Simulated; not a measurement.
# NaScSe2: what the settings do to the optical spectrum

Aim: to see which settings the spectrum of NaScSe2 depends on, and what each costs.

Method: DFT, PBE, plane-wave PAW, default files, scalar-relativistic, independent-particle optical response without local fields.

**1. The structure**

The structure is trigonal, space group R-3m (No. 166). The conventional cell has a = 3.919 Å, b = 3.919 Å, c = 20.708 Å, α = 90.00°, β = 90.00°, γ = 120.00°. Nearest to Se lie 3 Sc at 2.72 Å and 3 Na at 2.98 Å. Nearest to Sc lie 6 Se at 2.72 Å. Nearest to Na lie 6 Se at 2.98 Å. Farther neighbours and most contacts between anions are not listed.

**2. Spectrum**

The spectrum is a sum over vertical transitions between filled and empty bands at the fixed density, so many empty bands are needed.

The input, input.yaml:

```yaml
crystal:
  lattice:
    - [1.9595499654, 1.1313467, 6.90267]
    - [-1.9595499654, 1.1313467, 6.90267]
    - [0.0, -2.2626934, 6.90267]
  atoms:
    - { symbol: Se, position: [0.76042, 0.76042, 0.76042] }
    - { symbol: Se, position: [0.23958, 0.23958, 0.23958] }
    - { symbol: Sc, position: [0.5, 0.5, 0.5] }
    - { symbol: Na, position: [0.0, 0.0, 0.0] }
kpoints:
  mp_grid: { grid: [7, 7, 7] }
scf:
  occupations: { method: fixed }
hamiltonian:
  xc: pbe
  pseudopotentials: { kind: paw }
output:
  optics:
    e_range: [0, 22]
    de: 0.05
    sigma: 0.15
    nscf_kmesh: { grid: [10, 10, 10] }
    bands: { spectra_wanted_up_to: 22 }
```

On the command line:

```sh
$ dft run input.yaml --threads 4 --pin off --max-ram 8192MiB --backend cpu --events-out ev --progress --plain --runs-dir out
```

Numbers of over 12 decimals in the logs are rounded to 6 here.

The log of the run:

```text
[...]
Crystal: 4 atoms, lattice volume = 91.816 Å³
Basis set: ecut = 420 eV, 1799 PW (Γ), FFT grids on a1−a3, a2−a3, a3
Bands: 32, of which v1, the nominal top of the filled ones, is band 26 counted from 1 (25 counted from 0)
[...]
Space group: R-3m (ITA 166), of the structure as read, at distance tolerance 4.5e-5 Å
k-points: 44 of 343
[...]
preconditioner: auto → Resta (q_TF=auto, 2.482 Å⁻¹)  ε∞=4.9  [insulator: Δε(μ)=1.292 eV  Ē_g=7.890 eV  n_scr=28 (ndim 8)  ℏωp=15.5 eV  f_vac=0.050  ε∞_Penn≈4.9]
[...]
SCF 1 converged in 10 iterations: F = -14566.740042 eV  dr2 = 1.05e-12
[...]
SCF converged after 10 iterations
Free energy (F): -14566.740042 eV
[...]
Fermi energy:    7.241880 eV
[...]
(head of the table of spectra)
# eps_inf(xx yy zz) = 8.591734 8.591734 6.893678
# eps_inf_bands = all
# eps_inf_summed_bands(xx yy zz) = 8.560816 8.560816 6.862816
# eps_inf_completed(xx yy zz) = 8.591734 8.591734 6.893678
# k_sum = mesh_cells
# eps2_relative_error = 0.0014
# eps_inf_relative_error = 0.0037
# f_sum_n_eff(xx yy zz) = 23.516241 23.516241 23.506809 of n_electrons = 52.000000
# f_sum_n_eff_momentum_only(xx yy zz) = 19.738431 19.738431 19.742583
# n_bands = 77
# n_bands_set_by = photon_energy
# valid_up_to_ev = 31.927878
# evaluated_top_ev = 87.600000
# all_electron_strengths = true
# band_completion = completed
# lanczos_steps = 6
# wanted_up_to_ev = 22.000000
# change_inside_cells = 0.0001 (estimated)
```

Wall time 21 s (4 threads of AMD EPYC 9R45, shared host); peak memory 2.4 GiB; 81 s of CPU time.

Read-outs, printed or worked out from the files:

| Item | Value |
| --- | --- |
| electronic dielectric constant ε∞, mean over x, y and z (by symmetry where fewer were run) | 8.026 |
| absorption onset, first axis (α over 10⁴ cm⁻¹, or the direct gap if that lies higher) | 1.933 eV |
| main peak of Im epsilon, first axis | 2.616 eV |
| centre of weight of the strongest loss peak in the window | 16.69 eV |
| photocurrent from vertical transitions in a film 500 nm thick on a perfect mirror (two passes), AM1.5G, no front reflection, all carriers collected | 16.14 mA/cm² |
| least direct gap on the mesh | 1.933 eV |
| bands summed | 77 |
| spectra valid up to | 31.93 eV |
| program's estimate of the k-sum error in Im epsilon | 0.14 % |
| electrons in the f-sum | 23.52 |

The Im ε has structure finer than the step of the table below, so its rows give means over 0.5 eV, whole bins alone (the curve runs from 0 to 22 eV). Peaks (eV: height): E ∥ x or y 2.60: 15.5, 4.25: 10.8, 7.25: 5.66; E ∥ z 2.75: 6.25, 4.30: 11.4, 7.25: 9.04.

Im ε against photon energy; means over each step:

| photon energy (eV) | E ∥ x or y | E ∥ z |
| --- | --- | --- |
| 1.0 | 0 | 0 |
| 1.5 | 0.00736 | 1.1e-4 |
| 2.0 | 3.18 | 0.0839 |
| 2.5 | 12.4 | 3.52 |
| 3.0 | 6.97 | 5.20 |
| 3.5 | 4.99 | 4.48 |
| 4.0 | 9.96 | 8.09 |
| 4.5 | 9.60 | 9.39 |
| 5.0 | 7.86 | 7.10 |
| 5.5 | 6.23 | 6.94 |
| 6.0 | 4.10 | 5.74 |
| 6.5 | 3.04 | 5.89 |
| 7.0 | 4.68 | 7.64 |
| 7.5 | 4.82 | 6.64 |
| 8.0 | 4.24 | 3.21 |
| 8.5 | 4.78 | 2.85 |
| 9.0 | 3.96 | 3.02 |
| 9.5 | 3.08 | 2.58 |
| 10.0 | 2.98 | 3.18 |
| 10.5 | 2.60 | 2.70 |
| 11.0 | 2.27 | 2.60 |
| 11.5 | 1.80 | 2.31 |
| 12.0 | 1.42 | 1.70 |
| 12.5 | 1.06 | 0.958 |
| 13.0 | 0.860 | 0.839 |
| 13.5 | 0.804 | 0.859 |
| 14.0 | 0.653 | 0.709 |
| 14.5 | 0.683 | 0.672 |
| 15.0 | 0.479 | 0.506 |
| 15.5 | 0.466 | 0.522 |
| 16.0 | 0.418 | 0.503 |
| 16.5 | 0.309 | 0.406 |
| 17.0 | 0.288 | 0.416 |
| 17.5 | 0.310 | 0.353 |
| 18.0 | 0.258 | 0.290 |
| 18.5 | 0.225 | 0.225 |
| 19.0 | 0.257 | 0.215 |
| 19.5 | 0.268 | 0.183 |
| 20.0 | 0.197 | 0.155 |
| 20.5 | 0.156 | 0.139 |
| 21.0 | 0.143 | 0.129 |
| 21.5 | 0.148 | 0.124 |

**3. Sum at the mesh points, 9×9×9**

Without k·p interpolation the sum runs over the mesh points alone, as most programs do it; it is cheaper and noisier.

input.yaml: that of step 2 with these lines changed.

```diff
@@ -22,3 +22,4 @@
     sigma: 0.15
-    nscf_kmesh: { grid: [10, 10, 10] }
+    nscf_kmesh: { grid: [9, 9, 9] }
+    kdotp_interpolation: "off"
     bands: { spectra_wanted_up_to: 22 }
```

The log of the run:

```text
[...]
Crystal: 4 atoms, lattice volume = 91.816 Å³
Basis set: ecut = 420 eV, 1799 PW (Γ), FFT grids on a1−a3, a2−a3, a3
Bands: 32, of which v1, the nominal top of the filled ones, is band 26 counted from 1 (25 counted from 0)
[...]
k-points: 44 of 343
[...]
SCF 1 converged in 10 iterations: F = -14566.740042 eV  dr2 = 1.05e-12
[...]
SCF converged after 10 iterations
Free energy (F): -14566.740042 eV
[...]
Fermi energy:    7.241880 eV
[...]
(head of the table of spectra)
# eps_inf(xx yy zz) = 8.700544 8.700544 6.892613
# eps_inf_bands = all
# eps_inf_summed_bands(xx yy zz) = 8.669626 8.669626 6.861756
# eps_inf_completed(xx yy zz) = 8.700544 8.700544 6.892613
# k_sum = mesh_points (output.optics.kdotp_interpolation: off)
# eps_inf_relative_error = 0.0183
# f_sum_n_eff(xx yy zz) = 23.474951 23.474951 23.459186 of n_electrons = 52.000000
# f_sum_n_eff_momentum_only(xx yy zz) = 19.760533 19.760533 19.742363
# n_bands = 77
# n_bands_set_by = photon_energy
# valid_up_to_ev = 32.322184
# evaluated_top_ev = 86.400000
# all_electron_strengths = true
# band_completion = completed
# lanczos_steps = 6
# wanted_up_to_ev = 22.000000
```

Elapsed: 6.9 s, on 4 threads; peak memory 0.96 GiB.

Read-outs, printed or worked out from the files:

| Item | Value |
| --- | --- |
| electronic dielectric constant ε∞, mean over x, y and z (by symmetry where fewer were run) | 8.098 |
| centre of weight of the strongest loss peak in the window | 16.52 eV |
| spectra valid up to | 32.32 eV |
| electrons in the f-sum | 23.47 |

The sum runs over mesh points 0.21 Å⁻¹ apart with no interpolation, so peaks are partly noise of the mesh and static values carry its error.

The Im ε, E ∥ x or y has structure finer than the step of the table below, so its rows give means over 1 eV, whole bins alone (the curve runs from 0 to 22 eV). Peaks (eV: height): base run 2.6: 15.5, 4.2: 10.8, 7.2: 5.66; sum at the mesh points, 9×9×9 2.5: 15.2, 3.1: 7.52, 4.2: 11.1, 8.3: 5.65.

The runs together, line E ∥ x or y. The Im ε, E ∥ x or y by photon energy; means over each step:

```
photon energy (eV)  base run  sum at the mesh points, 9×9×9
                 1         0                              0
                 2      4.13                           4.90
                 3      8.19                           7.84
                 4      9.06                           8.87
                 5      7.84                           7.87
                 6      4.13                           4.11
                 7      4.48                           4.54
                 8      4.36                           4.47
                 9      4.02                           3.88
                10      2.90                           2.90
                11      2.26                           2.30
                12      1.41                           1.36
                13     0.873                          0.905
                14     0.698                          0.682
                15     0.518                          0.512
                16     0.412                          0.418
                17     0.293                          0.280
                18     0.262                          0.287
                19     0.254                          0.232
                20     0.205                          0.218
                21     0.146                          0.141
```

ε∞ goes from 8.03 to 8.10, the least direct gap stays at 1.93 eV and the centre of weight of the strongest loss peak goes from 16.7 to 16.5 eV, in 33 % of the base run's time.

**4. Norm-conserving files**

The geometry of step 2 again, with the potentials and the cutoff changed.

Another family of potentials for the same physics.

This step: DFT, PBE, plane waves, norm-conserving files, scalar-relativistic, independent-particle optical response without local fields.

input.yaml: that of step 3 with these lines changed.

```diff
@@ -16,3 +16,3 @@
   xc: pbe
-  pseudopotentials: { kind: paw }
+  pseudopotentials: { kind: nc }
 output:
@@ -22,4 +22,3 @@
     sigma: 0.15
-    nscf_kmesh: { grid: [9, 9, 9] }
-    kdotp_interpolation: "off"
+    nscf_kmesh: { grid: [10, 10, 10] }
     bands: { spectra_wanted_up_to: 22 }
```

The cutoff isn't typed and follows the default for these files.

The log of the run:

```text
[...]
Crystal: 4 atoms, lattice volume = 91.816 Å³
Basis set: ecut = 1197.300995 eV, 8607 PW (Γ), FFT grids on a1−a3, a2−a3, a3
Bands: 32, of which v1, the nominal top of the filled ones, is band 26 counted from 1 (25 counted from 0)
[...]
k-points: 44 of 343
[...]
SCF 1 converged in 9 iterations: F = -9165.193235 eV  dr2 = 2.40e-8
[...]
SCF converged after 9 iterations
Free energy (F): -9165.193235 eV
[...]
Fermi energy:    7.508985 eV
[...]
(head of the table of spectra)
# eps_inf(xx yy zz) = 8.556074 8.556074 6.870237
# eps_inf_bands = all
# eps_inf_summed_bands(xx yy zz) = 8.509630 8.509630 6.823916
# eps_inf_completed(xx yy zz) = 8.556074 8.556074 6.870237
# k_sum = mesh_cells
# eps2_relative_error = 0.0015
# eps_inf_relative_error = 0.0037
# f_sum_n_eff(xx yy zz) = 25.350405 25.350405 25.390250 of n_electrons = 52.000000
# f_sum_n_eff_momentum_only(xx yy zz) = 27.757101 27.757101 27.691767
# n_bands = 77
# n_bands_set_by = photon_energy
# valid_up_to_ev = 31.940179
# evaluated_top_ev = 87.650000
# band_completion = completed
# lanczos_steps = 10
# wanted_up_to_ev = 22.000000
# change_inside_cells = 0.0001 (estimated)
```

Run time: 59 s. Hardware: 4 threads; peak memory 4.1 GiB; 3.4 min of CPU time.

This step gave:

```
electronic dielectric constant ε∞, mean over x, y and z (by symmetry where fewer were run)                                                          : 7.994
absorption onset, first axis (α over 10⁴ cm⁻¹, or the direct gap if that lies higher)                                                               : 1.936 eV
main peak of Im epsilon, first axis                                                                                                                 : 2.618 eV
centre of weight of the strongest loss peak in the window                                                                                           : 16.46 eV
photocurrent from vertical transitions in a film 500 nm thick on a perfect mirror (two passes), AM1.5G, no front reflection, all carriers collected : 16.05 mA/cm²
least direct gap on the mesh                                                                                                                        : 1.936 eV
spectra valid up to                                                                                                                                 : 31.94 eV
program's estimate of the k-sum error in Im epsilon                                                                                                 : 0.15 %
electrons in the f-sum                                                                                                                              : 25.35
```

The Im ε, E ∥ x or y has structure finer than the step of the table below, so its rows give means over 0.5 eV, whole bins alone (the curve runs from 0 to 22 eV). Peaks (eV: height): base run 2.60: 15.5, 4.25: 10.8, 7.25: 5.66; norm-conserving files 2.60: 15.4, 4.25: 10.8, 7.25: 5.63.

The runs together, line E ∥ x or y. Im ε, E ∥ x or y against photon energy; means over each step:

```csv
photon energy (eV),base run,norm-conserving files
1.0,0,0
1.5,0.00736,0.00663
2.0,3.18,3.11
2.5,12.4,12.3
3.0,6.97,6.98
3.5,4.99,4.93
4.0,9.96,9.87
4.5,9.60,9.59
5.0,7.86,7.83
5.5,6.23,6.24
6.0,4.10,4.11
6.5,3.04,3.02
7.0,4.68,4.65
7.5,4.82,4.78
8.0,4.24,4.18
8.5,4.78,4.71
9.0,3.96,3.92
9.5,3.08,3.03
10.0,2.98,2.93
10.5,2.60,2.55
11.0,2.27,2.22
11.5,1.80,1.75
12.0,1.42,1.38
12.5,1.06,1.03
13.0,0.860,0.832
13.5,0.804,0.779
14.0,0.653,0.634
14.5,0.683,0.670
15.0,0.479,0.466
15.5,0.466,0.449
16.0,0.418,0.401
16.5,0.309,0.294
17.0,0.288,0.272
17.5,0.310,0.293
18.0,0.258,0.243
18.5,0.225,0.212
19.0,0.257,0.242
19.5,0.268,0.251
20.0,0.197,0.184
20.5,0.156,0.145
21.0,0.143,0.132
21.5,0.148,0.135
```

ε∞ goes from 8.03 to 7.99, the least direct gap hardly moves (1.933 to 1.936 eV), the onset hardly moves (1.933 to 1.936 eV) and the main peak stays at 2.62 eV, at 2.8 times the base run's time.

**5. All-electron LAPW**

An all-electron basis checks the pseudopotential approximation; it sums at mesh points, without interpolation.

This step: DFT, PBE, all-electron LAPW, scalar-relativistic, independent-particle optical response without local fields.

input.yaml: that of step 4 with these lines changed.

```diff
@@ -16,3 +16,3 @@
   xc: pbe
-  pseudopotentials: { kind: nc }
+  pseudopotentials: { kind: all_electron, lapw: {} }
 output:
```

The log of the run:

```text
[...]
Crystal: 4 atoms, lattice volume = 91.816 Å³
Basis set: ecut = 270.094748 eV, 895 PW (Γ), FFT grids on a1−a3, a2−a3, a3, exchange–correlation at level 2
Bands: 45, of which v1, the nominal top of the filled ones, is band 37 counted from 1 (36 counted from 0)
[...]
k-points: 44 of 343
[...]
SCF 1 converged in 13 iterations: F = -157473.315283 eV  dr2 = 8.22e-12
[...]
SCF converged after 13 iterations
Free energy (F): -157473.315283 eV
[...]
Fermi energy:    7.578193 eV
[...]
(head of the table of spectra)
# eps_inf(xx yy zz) = 8.624201 8.624201 6.865646
# eps_inf_bands = summed_not_served
# eps_inf_summed_bands(xx yy zz) = 8.624201 8.624201 6.865646
# eps_inf_relative_error = 0.0113
# f_sum_n_eff(xx yy zz) = 26.064241 26.064241 26.023914 of n_electrons = 74.000000
# n_bands = 97
# n_bands_set_by = photon_energy
# valid_up_to_ev = 36.404160
# evaluated_top_ev = 421.700000
```

It took 21 s on 4 threads; peak memory 1.2 GiB.

Read-outs, printed or worked out from the files:

| Quantity | Value |
| --- | --- |
| electronic dielectric constant ε∞, mean over x, y and z (by symmetry where fewer were run) | 8.038 |
| centre of weight of the strongest loss peak in the window | 16.84 eV |
| least direct gap on the mesh | 1.933 eV |
| bands summed | 97 |
| spectra valid up to | 36.40 eV |
| electrons in the f-sum | 26.06 |

The sum runs over mesh points 0.19 Å⁻¹ apart with no interpolation, so peaks are partly noise of the mesh and static values carry its error.

The Im ε, E ∥ x or y has structure finer than the step of the table below, so its rows give means over 0.5 eV, whole bins alone (the curve runs from 0 to 22 eV). Peaks (eV: height): base run 2.60: 15.5, 4.25: 10.8, 7.25: 5.66; all-electron LAPW 2.60: 14.9, 3.05: 8.40, 4.20: 10.9, 7.25: 5.90.

The runs together, line E ∥ x or y. Im ε, E ∥ x or y against photon energy; means over each step:

```
photon energy (eV)  base run  all-electron LAPW
               1.0         0                  0
               1.5   0.00736             0.0254
               2.0      3.18               3.87
               2.5      12.4               12.0
               3.0      6.97               7.28
               3.5      4.99               4.80
               4.0      9.96               9.78
               4.5      9.60               9.70
               5.0      7.86               7.77
               5.5      6.23               6.25
               6.0      4.10               4.06
               6.5      3.04               3.16
               7.0      4.68               4.71
               7.5      4.82               4.57
               8.0      4.24               4.50
               8.5      4.78               4.69
               9.0      3.96               3.88
               9.5      3.08               3.11
              10.0      2.98               2.98
              10.5      2.60               2.70
              11.0      2.27               2.22
              11.5      1.80               1.75
              12.0      1.42               1.43
              12.5      1.06               1.08
              13.0     0.860              0.882
              13.5     0.804              0.757
              14.0     0.653              0.647
              14.5     0.683              0.714
              15.0     0.479              0.489
              15.5     0.466              0.441
              16.0     0.418              0.389
              16.5     0.309              0.346
              17.0     0.288              0.311
              17.5     0.310              0.290
              18.0     0.258              0.239
              18.5     0.225              0.215
              19.0     0.257              0.286
              19.5     0.268              0.275
              20.0     0.197              0.183
              20.5     0.156              0.148
              21.0     0.143              0.149
              21.5     0.148              0.151
```

ε∞ hardly moves (8.026 to 8.038), the least direct gap stays at 1.93 eV and the centre of weight of the strongest loss peak goes from 16.7 to 16.8 eV, at about the same cost. This run lacks the estimate for the higher bands; the summed bands alone gave 7.99 in the other. Part of this change is the error of a sum at mesh points without interpolation, not the method.

**6. Cost and result**

Times are for 4 threads of AMD EPYC 9R45, shared host. Results by setting:

```csv
no.,run,"electronic dielectric constant ε∞, mean over x, y and z (by symmetry where fewer were run)",centre of weight of the strongest loss peak in the window (eV),least direct gap on the mesh (eV),time,memory (GiB)
1,spectrum,8.026,16.69,1.933,21 s,2.4
2,"sum at the mesh points, 9×9×9 (k not converged)",8.098,16.52,1.933,6.9 s,0.96
3,norm-conserving files,7.994,16.46,1.936,59 s,4.1
4,all-electron LAPW (k not converged),8.038,16.84,1.933,21 s,1.2
```

**7. Summary of results**

| Quantity | Value |
| --- | --- |
| electronic dielectric constant ε∞, mean over x, y and z (by symmetry where fewer were run) (independent particles) | 8.03 |
| absorption onset, first axis (α over 10⁴ cm⁻¹, or the direct gap if that lies higher) | 1.93 eV |
| main peak of Im epsilon, first axis | 2.62 eV |
| centre of weight of the strongest loss peak in the window, first axis | 16.7 eV |
| photocurrent from vertical transitions in a film 500 nm thick on a perfect mirror (two passes), AM1.5G, no front reflection, all carriers collected | 16.1 mA/cm² |

**Reading.** ε∞ changes by under 1 % in “sum at the mesh points, 9×9×9”, “all-electron LAPW” and “norm-conserving files”. Lines 0.15 eV wide carry a tail of absorption under the direct gap, past the threshold already at 1.83 eV. Excitons and phonon-assisted transitions are missing, and so are local fields; PBE gaps are as a rule too small, which pulls the onset down and ε∞ up. In the base run ε includes the program's bounded estimate of what the bands above those summed add.

[Logs are printed without paths, hosts, clocks, repeated set-up lines and the standing remarks that a program may print on its own settings, such as how far it seeks lower states.]

[Hosts, paths, dates, database ids (printed as entryN), source tags and the programs' standing remarks are cut or masked in the printed files.]
